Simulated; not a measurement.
**Cost against accuracy in the optics of MnS2 (model structure)**

Settings are changed, step by step, from a base run on MnS2 (model structure). The cell was made here by substitution or stacking, whether or not such a phase is known.

Main program and level: unnamed code; DFT, PBE+U, plane-wave PAW, default files, scalar-relativistic, independent-particle optical response without local fields.

## 1. The structure

The cell holds 3 atoms: 1 Mn and 2 S. Its edges and angles: a = 3.597 Å, b = 3.597 Å, c = 28.577 Å, α = 90.0°, β = 90.0°, γ = 60.0°. All O replaced by S in a single layer of MnO2. Vacuum lies along c. The height across the vacuum is the one that the program set for its solve, not the one typed.

## 2. Relaxation

Spectra hang on bond lengths, so the cell is first brought to its minimum.

This step: DFT, PBE+U, plane-wave PAW, default files, scalar-relativistic, relaxation.

Contents of input.yaml:

```yaml
crystal:
  lattice:
    - [3.59691489, 0.0, 0.0]
    - [1.79845744, 3.11501967, 0.0]
    - [0.0, 0.0, 17.89689073]
  atoms:
    - { symbol: Mn, position: [0.66666667, 0.66666667, 0.5], spin: 4.0 }
    - { symbol: S, position: [0.0, 0.0, 0.56672283] }
    - { symbol: S, position: [0.33333333, 0.33333333, 0.43327717] }
  periodic: [true, true, false]
magnetization:
  spin_polarized: true
kpoints:
  mp_grid: { grid: [9, 9, 1] }
scf:
  occupations: { method: fermi_dirac, width: 0.05 }
hamiltonian:
  xc: pbe
  pseudopotentials: { kind: paw }
  hubbard: [{ species: Mn, l: d, u_eff: 3.9 }]
output:
  forces: true
  stress: true
relax:
  f_tol: 0.02
  max_steps: 50
  cell: {}
```

Started as:

```sh
$ dft run input.yaml --threads 4 --pin off --max-ram 8192MiB --backend cpu --events-out ev --progress --plain --runs-dir out
```

Numbers of over 12 decimals in the logs are rounded to 6 here.

The program printed:

```text
[...]
cell:  # Å, volume = 302.6741 Å³
    - [3.497177, 2.806705386697622e-9, 0]
    - [1.748589, 3.028644, 0]
    - [0, 0, 28.576525]
  atoms:
    - { symbol: Mn, position: [0.666667, 0.666667, 0.313140] }
    - { symbol: S, position: [4.039880894032767e-18, 0, 0.358893] }
    - { symbol: S, position: [0.333333, 0.333333, 0.267386] }
[key lines of the parts left out:]
SCF converged after 8 iterations
Magnetization: 3.0000 μB (15.0000 up, 12.0000 down)
Free energy (F): -5702.443856 eV
Fermi energy:    -5.878209 eV
P = ½ c Tr σ = -0.0254 N/m
```

Elapsed: 12 s, on 4 threads of Intel Xeon 6975P-C (Granite Rapids), shared host; peak memory 0.79 GiB.

With the open boundary the program solves in a cell lengthened to 28.6 Å along the normal; volumes below are of that cell.

The steps of the relaxation:

```
step  energy less that of the first step (eV)  largest force component (eV/Å)  volume (Å³)
   1                                   0.0000                          0.6209       320.18
   2                                  -0.0733                          0.0691       308.33
   3                                  -0.0763                          0.0595       305.52
   4                                  -0.0781                          0.0182       302.67
  5*                                  -0.0776                          0.0180       302.67
  5*                                  -0.0776                          0.0180       302.67
```

Relaxation steps marked * repeat the geometry before them on a plane-wave basis chosen anew for their cell, so energy and pressure can jump there.

The run keeps the 12 symmetry operations that it works with, so distortions that break them were not tested.

```
cell as run  before  after  change
      a (Å)   3.597  3.497  -2.8 %
      b (Å)   3.597  3.497  -2.8 %
```

The atoms that moved most (Å, along periodic axes as changes of fractional coordinates times the final cell, across vacuum about the mean position):

```
atom     dx     dy      dz  length
  S3  0.000  0.000  -0.113   0.113
  S2  0.000  0.000   0.113   0.113
```

The relaxed structure:

```xyz
3
Lattice="3.4972 0.0000 0.0000 1.7486 3.0286 0.0000 0.0000 0.0000 28.5765" Properties=species:S:1:pos:R:3
Mn    3.4972    2.0191    8.9484
S     0.0000    0.0000   10.2559
S     1.7486    1.0095    7.6410
```

The relaxation ends with a largest force component of 0.018 eV/Å.

## 3. Spectrum

The spectrum is a sum over vertical transitions between filled and empty bands at the fixed density, so many empty bands are needed.

This step: DFT, PBE+U, plane-wave PAW, default files, scalar-relativistic, independent-particle optical response without local fields.

input.yaml, the sections that differ from step 2:

```yaml
crystal:
  lattice:
    - [3.4971771198, 2.8e-09, 0.0]
    - [1.7485885575, 3.0286442287, 0.0]
    - [0.0, 0.0, 17.61]
  atoms:
    - { symbol: Mn, position: [0.6666666667, 0.6666666667, 0.5], spin: 4.0 }
    - { symbol: S, position: [0.0, 0.0, 0.5742464833] }
    - { symbol: S, position: [0.3333333333, 0.3333333333, 0.4257535167] }
scf:
  occupations: { method: gaussian, width: 0.02 }
output:
  optics:
    e_range: [0, 10]
    de: 0.05
    sigma: 0.1
    nscf_kmesh: { grid: [15, 15, 1] }
    bands: { spectra_wanted_up_to: 10 }
# magnetization, kpoints, hamiltonian: as in step 2
# relax: removed
```

The program printed:

```text
[...]
Crystal: 3 atoms, lattice volume = 186.520 Å³
Basis set: ecut = 420 eV, 3629 PW (Γ)
Bands: 20, of which v1, the nominal top of the filled ones, is band 14 counted from 1 (13 counted from 0)
[...]
k-points: 12 of 81
[...]
SCF 1 converged in 24 iterations: F = -5702.442854 eV  dr2 = 1.24e-12
[...]
SCF converged after 24 iterations
Magnetization: 3.0000 μB (15.0000 up, 12.0000 down)
[...]
Free energy (F): -5702.442854 eV
[...]
Fermi energy:    -1.761885 eV
[...]
(head of the table of spectra)
# eps_inf(xx yy zz) = 10.026426 10.026426 3.798002
# eps_inf_bands = all
# eps_inf_summed_bands(xx yy zz) = 9.995845 9.995845 3.765278
# eps_inf_completed(xx yy zz) = 10.026426 10.026426 3.798002
# k_sum = mesh_cells
# eps2_relative_error = 0.0005
# eps_inf_relative_error = 0.0040
# f_sum_n_eff(xx yy zz) = 14.994182 14.994182 14.838836 of n_electrons = 27.000000
# f_sum_n_eff_momentum_only(xx yy zz) = 15.282157 15.282157 15.271118
# n_bands = 37
# n_bands_set_by = photon_energy
# valid_up_to_ev = 15.274834
# evaluated_top_ev = 99.500000
# all_electron_strengths = true
# band_completion = completed
# lanczos_steps = 8
# wanted_up_to_ev = 10.000000
# change_inside_cells = 0.0009 (estimated)
```

The job ended after 15 s (4 threads; peak memory 1.2 GiB).

Numbers from this step:

```
magnetization                                         : 3.000 μB
absolute magnetization                                : 4.773 μB
site moments                                          : 3.608, -0.3223, -0.3223 μB
static polarisability along x                         : 12.65 Å
onset (0.5 % absorbance, or the direct gap if higher) : 0.6073 eV
strongest absorbance peak                             : 9.627 eV
peak absorbance                                       : 12.59 %
least direct gap on the mesh                          : 0.6073 eV
bands summed                                          : 37
spectra valid up to                                   : 15.27 eV
program's estimate of the k-sum error in Im epsilon   : 0.05 %
electrons in the f-sum                                : 14.99
```

The absorbance of the free sheet, E ∥ x or y has structure finer than the step of the table below, so its rows give means over 0.25 eV, whole bins alone (the curve runs from 0 to 10 eV). Peaks (eV: height): 1.050: 10.1, 2.600: 7.74, 3.750: 11.8, 5.400: 8.01, 7.100: 9.04, 9.650: 12.5.

Absorbance of the free sheet, E ∥ x or y against photon energy; means over each step:

```
photon energy (eV)  absorbance of the free sheet, E ∥ x or y (%)
              0.25                                        3.9e-4
              0.50                                         0.891
              0.75                                          6.94
              1.00                                          9.43
              1.25                                          7.62
              1.50                                          6.59
              1.75                                          5.01
              2.00                                          5.00
              2.25                                          6.64
              2.50                                          7.13
              2.75                                          6.77
              3.00                                          5.52
              3.25                                          4.74
              3.50                                          5.26
              3.75                                          11.0
              4.00                                          9.66
              4.25                                          7.15
              4.50                                          7.15
              4.75                                          6.24
              5.00                                          5.74
              5.25                                          7.10
              5.50                                          7.05
              5.75                                          5.38
              6.00                                          4.23
              6.25                                          2.83
              6.50                                          3.01
              6.75                                          3.14
              7.00                                          7.21
              7.25                                          8.05
              7.50                                          6.69
              7.75                                          6.82
              8.00                                          7.77
              8.25                                          8.70
              8.50                                          9.34
              8.75                                          10.1
              9.00                                          10.8
              9.25                                          10.8
              9.50                                          11.8
              9.75                                          11.4
```

## 4. Cutoff, 600 eV

Against step 3, at the same geometry, the cutoff changes.

A check of the basis size.

Changes to input.yaml since step 3:

```diff
@@ -19,2 +19,4 @@
   hubbard: [{ species: Mn, l: d, u_eff: 3.9 }]
+basis:
+  ecutwfc: 600
 output:
```

A higher cutoff as a rule lowers the total energy; the question is whether the property still moves.

The program printed:

```text
[...]
Crystal: 3 atoms, lattice volume = 186.520 Å³
Basis set: ecut = 600 eV, 6137 PW (Γ)
Bands: 20, of which v1, the nominal top of the filled ones, is band 14 counted from 1 (13 counted from 0)
[...]
k-points: 12 of 81
[...]
SCF 1 converged in 24 iterations: F = -5702.446799 eV  dr2 = 4.87e-13
[...]
SCF converged after 24 iterations
Magnetization: 3.0000 μB (15.0000 up, 12.0000 down)
[...]
Free energy (F): -5702.446799 eV
[...]
Fermi energy:    -1.762072 eV
[...]
(head of the table of spectra)
# eps_inf(xx yy zz) = 10.033561 10.033561 3.798264
# eps_inf_bands = all
# eps_inf_summed_bands(xx yy zz) = 10.002936 10.002936 3.765488
# eps_inf_completed(xx yy zz) = 10.033561 10.033561 3.798264
# k_sum = mesh_cells
# eps2_relative_error = 0.0005
# eps_inf_relative_error = 0.0039
# f_sum_n_eff(xx yy zz) = 14.993012 14.993012 14.837701 of n_electrons = 27.000000
# f_sum_n_eff_momentum_only(xx yy zz) = 15.282818 15.282818 15.271737
# n_bands = 37
# n_bands_set_by = photon_energy
# valid_up_to_ev = 15.274474
# evaluated_top_ev = 99.500000
# all_electron_strengths = true
# band_completion = completed
# lanczos_steps = 10
# wanted_up_to_ev = 10.000000
# change_inside_cells = 0.0009 (estimated)
```

Wall time 26 s (4 threads); peak memory 1.4 GiB; 98 s of CPU time.

Read-outs, printed or worked out from the files:

| Property | Result |
| --- | --- |
| absolute magnetization | 4.775 μB |
| site moments | 3.609, -0.3225, -0.3225 μB |
| static polarisability along x | 12.66 Å |
| onset (0.5 % absorbance, or the direct gap if higher) | 0.6067 eV |
| peak absorbance | 12.58 % |
| least direct gap on the mesh | 0.6067 eV |

The absorbance of the free sheet has structure finer than the step of the table below, so its rows give means over 0.25 eV, whole bins alone (the curve runs from 0 to 10 eV). Peaks (eV: height): base run 1.050: 10.1, 2.600: 7.74, 3.750: 11.8, 5.400: 8.01, 7.100: 9.04, 9.650: 12.5; cutoff, 600 eV 1.050: 10.1, 2.600: 7.74, 3.750: 11.8, 5.400: 8.00, 7.100: 9.05, 9.650: 12.5.

The runs together. Absorbance of the free sheet against photon energy; means over each step:

```csv
photon energy (eV),base run (%),"cutoff, 600 eV (%)"
0.25,3.9e-4,4.0e-4
0.50,0.891,0.899
0.75,6.94,6.96
1.00,9.43,9.43
1.25,7.62,7.62
1.50,6.59,6.58
1.75,5.01,5.00
2.00,5.00,5.00
2.25,6.64,6.64
2.50,7.13,7.12
2.75,6.77,6.77
3.00,5.52,5.51
3.25,4.74,4.73
3.50,5.26,5.23
3.75,11.0,11.0
4.00,9.66,9.68
4.25,7.15,7.16
4.50,7.15,7.14
4.75,6.24,6.25
5.00,5.74,5.73
5.25,7.10,7.09
5.50,7.05,7.06
5.75,5.38,5.38
6.00,4.23,4.23
6.25,2.83,2.84
6.50,3.01,3.00
6.75,3.14,3.15
7.00,7.21,7.21
7.25,8.05,8.05
7.50,6.69,6.69
7.75,6.82,6.82
8.00,7.77,7.77
8.25,8.70,8.70
8.50,9.34,9.35
8.75,10.1,10.1
9.00,10.8,10.8
9.25,10.8,10.8
9.50,11.8,11.8
9.75,11.4,11.4
```

The static polarisability hardly moves (12.65 to 12.66 Å), the least direct gap stays at 0.607 eV and the onset stays at 0.607 eV, at 1.7 times the base run's time.

## 5. Summary of results

```
static polarisability along x                         : 12.6 Å
onset (0.5 % absorbance, or the direct gap if higher) : 0.607 eV
strongest absorbance peak                             : 9.63 eV
peak absorbance                                       : 12.6 %
```

The static polarisability changes by under 1 % in “cutoff, 600 eV”. Lines 0.1 eV wide carry a tail of absorption under the direct gap, past the threshold already at 0.51 eV. Excitons and phonon-assisted transitions are missing, and so are local fields. In the base run ε includes the program's bounded estimate of what the bands above those summed add. The magnetic state comes from one start and need not be the lowest. In the base run the cell is 17.6 Å high, and the in-plane polarisability is (ε − 1) times that height over 4π; a run in another cell uses its own height.

[Logs are printed without paths, hosts, clocks, repeated set-up lines and the standing remarks that a program may print on its own settings, such as how far it seeks lower states.]

[Hosts, paths, dates, database ids (printed as entryN), source tags and the programs' standing remarks are cut or masked in the printed files.]
